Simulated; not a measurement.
# Tc of IrO2 (P4_2/mnm) from its phonons, part 2 of 2

Wanted: λ, ω_log and Tc of IrO2 (P4_2/mnm). The cell shown first is a relaxed one, from steps not shown here.

DFT PBE, scalar-relativistic, plane waves, PAW; PAW set soft_1.

So far, coupling constant λ: step 2 (electron–phonon run: q 2×2×2, k 6×6×8, scattering 8×8×12) 0.159; step 3 (k-mesh 6×6×9, scattering mesh 12×12×12, q mesh 2×2×3) 0.158. Also log mean phonon energy ħω_log (meV): step 2 46.1; step 3 46.5.

**4. Electron–phonon run: q 3×3×4, k 9×9×12, scattering 12×12×16**

The next rung changes the q mesh, which sets the reach of the force constants and couplings; the k mesh of the density and its response; the scattering mesh, which samples the Fermi surface.

Contents of input.yaml:

```yaml
crystal:
  lattice:
    - [4.5286086696, 0.0, 0.0]
    - [0.0, 4.5286086696, 0.0]
    - [0.0, 0.0, 3.1800389404]
  atoms:
    - { symbol: Ir, position: [0.0, 0.0, 0.0] }
    - { symbol: Ir, position: [0.5, 0.5, 0.5] }
    - { symbol: O, position: [0.3084402974, 0.3084402974, 0.0] }
    - { symbol: O, position: [0.1915597026, 0.8084402974, 0.5] }
    - { symbol: O, position: [0.6915597026, 0.6915597026, 0.0] }
    - { symbol: O, position: [0.8084402974, 0.1915597026, 0.5] }
kpoints:
  mp_grid: { grid: [9, 9, 12] }
hamiltonian:
  xc: pbe
  pseudopotentials: { kind: paw, paw: { folder: soft_1 } }
scf:
  occupations: { method: methfessel_paxton, width: 0.2 }
output:
  eigenvalues: true
phonons:
  method: dfpt
  qmesh: [3, 3, 4]
  temperatures: { t_max: 1000, t_step: 50 }
  qpath:
    path:
      - [[0.0, 0.0, 0.0], [0.0, 0.5, 0.0], [0.5, 0.5, 0.0], [0.0, 0.0, 0.0], [0.0, 0.0, 0.5], [0.0, 0.5, 0.5], [0.5, 0.5, 0.5], [0.0, 0.0, 0.5]]
      - [[0.0, 0.5, 0.0], [0.0, 0.5, 0.5]]
    npoints: 6
  electrical_resistivity:
    mesh: [12, 12, 16]
    temperatures: [20.0, 50.0, 80.0, 100.0, 150.0, 200.0, 273.0, 300.0, 400.0, 500.0, 600.0, 800.0]
  superconductivity: { mesh: [12, 12, 16] }
```

Launch:

```
dft run input.yaml --threads 16 --pin off --max-ram 92160MiB --backend cuda --events-out ev --progress --plain --runs-dir out --max-vram 78GiB
```

Numbers of over 12 decimals in the logs are rounded to 6 here.

The program printed:

```text
[...]
Crystal: 6 atoms, lattice volume = 65.217 Å³
Basis set: ecut = 420 eV, 1251 PW (Γ), exchange–correlation on 64×64×48 points (8 copies of the dense FFT grid, shifted against one another)
Bands: 35, of which v1, the nominal top of the filled ones, is band 29 counted from 1 (28 counted from 0)
Symmetry: 16 space group operations
k-points: 105 of 972
[...]
SCF iter   1: F=—  HF=-26138.471453 eV  |F-HF|=—  |Δ(HF+E_count)|=         —  Δρ=9.11e-2  dr2=1.95e0  ethr=3.10e-3  ⟨swp⟩=5.1  Hψ=13364  notcnv=0
[...]
SCF iter   2: F=—  HF=-26138.322984 eV  |F-HF|=—  |Δ(HF+E_count)|=   1.48e-1  S|Δr|=    0.00e0  Δρ=5.00e-2  dr2=6.06e-1  ethr=3.10e-3  ⟨swp⟩=2.0  Hψ=4957  notcnv=0
[...]
SCF iter  11: F=-26138.308625 eV  HF=-26138.308625 eV  |F-HF|=7.28e-12  |Δ(HF+E_count)|=  3.27e-11  S|Δr|=    0.00e0  Δρ=6.53e-8  dr2=2.07e-12  ethr=1.00e-12  ⟨swp⟩=7.4  Hψ=16345  notcnv=0
SCF 1 converged in 11 iterations: F = -26138.308625 eV  dr2 = 2.07e-12
[...]
SCF iter   2: F=—  HF=-26138.308625 eV  |F-HF|=—  |Δ(HF+E_count)|=   2.12e-4  S|Δr|=    0.00e0  Δρ=8.04e-7  dr2=2.19e-10  ethr=1.00e-12  ⟨swp⟩=3.8  Hψ=10137  notcnv=0
[...]
SCF iter   4: F=-26138.308625 eV  HF=-26138.308625 eV  |F-HF|=3.64e-12  |Δ(HF+E_count)|=  3.64e-12  S|Δr|=    0.00e0  Δρ=1.64e-7  dr2=8.96e-12  ethr=1.00e-12  ⟨swp⟩=1.8  Hψ=9365  notcnv=0
SCF 2 converged in 4 iterations: F = -26138.308625 eV  dr2 = 8.96e-12
[...]
SCF 3 converged in 11 iterations: F = -26138.308625 eV  dr2 = 2.16e-12
[...]
SCF converged after 11 iterations
[...]
not converged in the mesh (the resistivity at 50 K by 10.70 %; the resistivity at 80 K by 10.78 %; the resistivity at 100 K by 10.39 %; the resistivity at 150 K by 9.41 %; the resistivity at 200 K by 8.66 %; the resistivity at 273 K by 7.81 %; the resistivity at 300 K by 7.54 %; the resistivity at 400 K by 6.87 %; the resistivity at 500 K by 6.77 %; the resistivity at 600 K by 6.66 %; the resistivity at 800 K by 6. [...]
  vibrations of 36 cells: unjudged by the run; compare a larger repeat
[...]
--- Superconductivity: potentials and phonons of a 3×3×4 supercell ---
           mesh         λ    ħω_log (meV)  μ* declared at (meV)
       12×12×16    0.1590          46.021               60.743
          6×6×8    0.1596          46.291               60.894
          3×3×4    0.1425          45.114               58.343
  λ by the species' shares of the modes' patterns: Ir 0.0462, O 0.1128
[...]
0.08      0.000         0.000    none_found    none_found    none_found    none_found     none_found
      0.10      0.000         0.000    none_found    none_found    none_found    none_found     none_found
      0.12      0.000         0.000    none_found    none_found    none_found    none_found     none_found
      0.13      0.000         0.000    none_found    none_found    none_found    none_found     none_found
      0.14      0.000         0.000    none_found    none_found    none_found    none_found     none_found
      0.16          -             -    none_found    none_found    none_found    none_found     none_found
      0.20          -             -    none_found    none_found    none_found    none_found     none_found
  none_found: no transition down to 0.1 K
[...]
vibrations of 36 cells: unjudged by the run; compare a larger repeat
[...]
```

It took 1.7 min on 1 × NVIDIA GB200 with 16 threads of Arm Neoverse V2, shared host; peak memory 5.6 GiB.

This step gave:

```
zero point energy                    : 0.4655 eV/cell
resistivity at 300 K                 : 9.629 μΩ cm, mean of the axes
coupling constant λ                  : 0.159
density of states at the Fermi level : 1.502 states/eV a spin and cell
log mean phonon energy ħω_log        : 46.02 meV
transport coupling constant λ_tr     : 0.1731, 0.1731, 0.1646 (xx, yy, zz)
Drude plasma energy                  : 4.067, 4.067, 3.091 eV (xx, yy, zz)
resistivity times mean free path     : 10.9, 10.9, 15.89 × 10⁻¹⁶ Ω m² (xx, yy, zz)
second-moment phonon energy ħω₂      : 60.74 meV
```

An empty cell: under 1 mK by a formula, or no transition down to the floor of the Eliashberg search. Transition temperatures:

```csv
μ*,McMillan Tc (K),Allen–Dynes Tc (K)
0.08,-,-
0.1,-,-
0.12,-,-
0.13,-,-
0.14,-,-
0.16,-,-
0.2,-,-
```

The Eliashberg function α²F has structure finer than the step of the table below, so its rows give means over 2.5 meV, whole bins alone (the curve runs from 0.355 to 90.5 meV). Peaks (meV: height): α²F 21.65: 0.0597, 45.07: 0.0864, 67.78: 0.167, 72.75: 0.150, 77.00: 0.318, 87.65: 0.281; α²F tr 21.65: 0.0576, 45.07: 0.091, 67.78: 0.164, 77.00: 0.271, 79.13: 0.270, 87.65: 0.315.

Eliashberg function α²F against phonon energy; means over each step:

```csv
phonon energy (meV),α²F,α²F tr
2.5,1.2e-4,1.1e-5
5.0,7.4e-4,2.8e-4
7.5,0.00184,0.00115
10.0,0.00379,0.00325
12.5,0.00720,0.00696
15.0,0.0111,0.0123
17.5,0.0187,0.0219
20.0,0.0353,0.0400
22.5,0.0430,0.0440
25.0,0.0220,0.0254
27.5,0.0131,0.0163
30.0,0.0139,0.0161
32.5,0.0238,0.0232
35.0,0.0388,0.0366
37.5,0.0400,0.0409
40.0,0.0234,0.0243
42.5,0.0371,0.0395
45.0,0.0634,0.0660
47.5,0.0255,0.0239
50.0,3.6e-4,1.8e-4
52.5,0,0
55.0,0,0
57.5,0,0
60.0,0,0
62.5,0,0
65.0,0.0126,0.00884
67.5,0.139,0.123
70.0,0.140,0.136
72.5,0.0959,0.0914
75.0,0.0490,0.0496
77.5,0.222,0.219
80.0,0.169,0.214
82.5,0.0842,0.110
85.0,0.0846,0.104
87.5,0.207,0.253
```

Eliashberg function α²F against phonon energy; read off at these points:

```csv
phonon energy (meV),α²F,Ir,O
0.4,0,0,0
2.5,1.0e-4,1.0e-4,0
5.3,8.0e-4,7.0e-4,1.0e-4
7.5,0.0018,0.0015,3.0e-4
10.3,0.004,0.0034,5.0e-4
12.4,0.0072,0.0063,9.0e-4
15.3,0.0117,0.0102,0.0015
17.4,0.019,0.0169,0.0021
19.5,0.0291,0.0265,0.0027
22.4,0.0432,0.0386,0.0046
24.5,0.0211,0.0181,0.003
27.3,0.0144,0.0136,8.0e-4
29.5,0.0127,0.0105,0.0022
32.3,0.021,0.0142,0.0068
34.4,0.0334,0.0129,0.0205
36.5,0.043,0.0037,0.0392
39.4,0.0266,0.0021,0.0245
41.5,0.0293,0.002,0.0273
44.4,0.0696,0.0047,0.0649
46.5,0.0428,0.0043,0.0385
49.3,0,0,0
51.5,0,0,0
54.3,0,0,0
56.4,0,0,0
58.6,0,0,0
61.4,0,0,0
63.5,0,0,0
66.4,0.06,4.0e-4,0.0596
67.8,0.167,0.0033,0.164
68.5,0.142,0.0034,0.138
70.6,0.160,0.0039,0.156
71.3,0.116,0.0031,0.113
73.5,0.008,4.0e-4,0.0076
75.6,0.0664,0.0041,0.0623
77.0,0.318,0.0099,0.308
78.4,0.195,0.0067,0.188
79.1,0.222,0.0061,0.216
80.6,0.137,0.0048,0.132
83.4,0.0685,0.0029,0.0656
85.5,0.0727,0.0032,0.0694
87.6,0.281,0.0067,0.274
88.4,0.149,0.0015,0.147
90.5,0.172,0.0017,0.170
```

**5. Summary of results**

| Property | Result |
| --- | --- |
| meshes | q 3×3×4, k 9×9×12, scattering 12×12×16 |
| coupling constant λ | 0.159 |
| log mean phonon energy ħω_log | 46.0 meV |

In words: In the last run (PBE, q 3×3×4, k 9×9×12, scattering 12×12×16), with λ = 0.16 and ħω_log = 46.0 meV, Tc at μ* = 0.13 is under 1 mK by the formulas. In that run Allen and Dynes's formula gives no transition above 0.05 K at μ* = 0.10 or more. The run's transport test calls it not converged in the mesh; ρ(300 K) moves by 8 % in the component that moves most. Over the runs, λ takes the values 0.159, 0.158 and 0.159, in the order shown. No spin–orbit coupling, which matters for Ir. μ* is a typed number, phonons are harmonic, and spin fluctuations are left out; with λ this near or under μ*(1 + 0.62 λ), the formulas give Tc only to its order of magnitude, or none.

[Logs are printed without paths, hosts, clocks, repeated set-up lines and the standing remarks that a program may print on its own settings, such as how far it seeks lower states.]

[Hosts, paths, dates, database ids (printed as entryN), source tags and the programs' standing remarks are cut or masked in the printed files.]
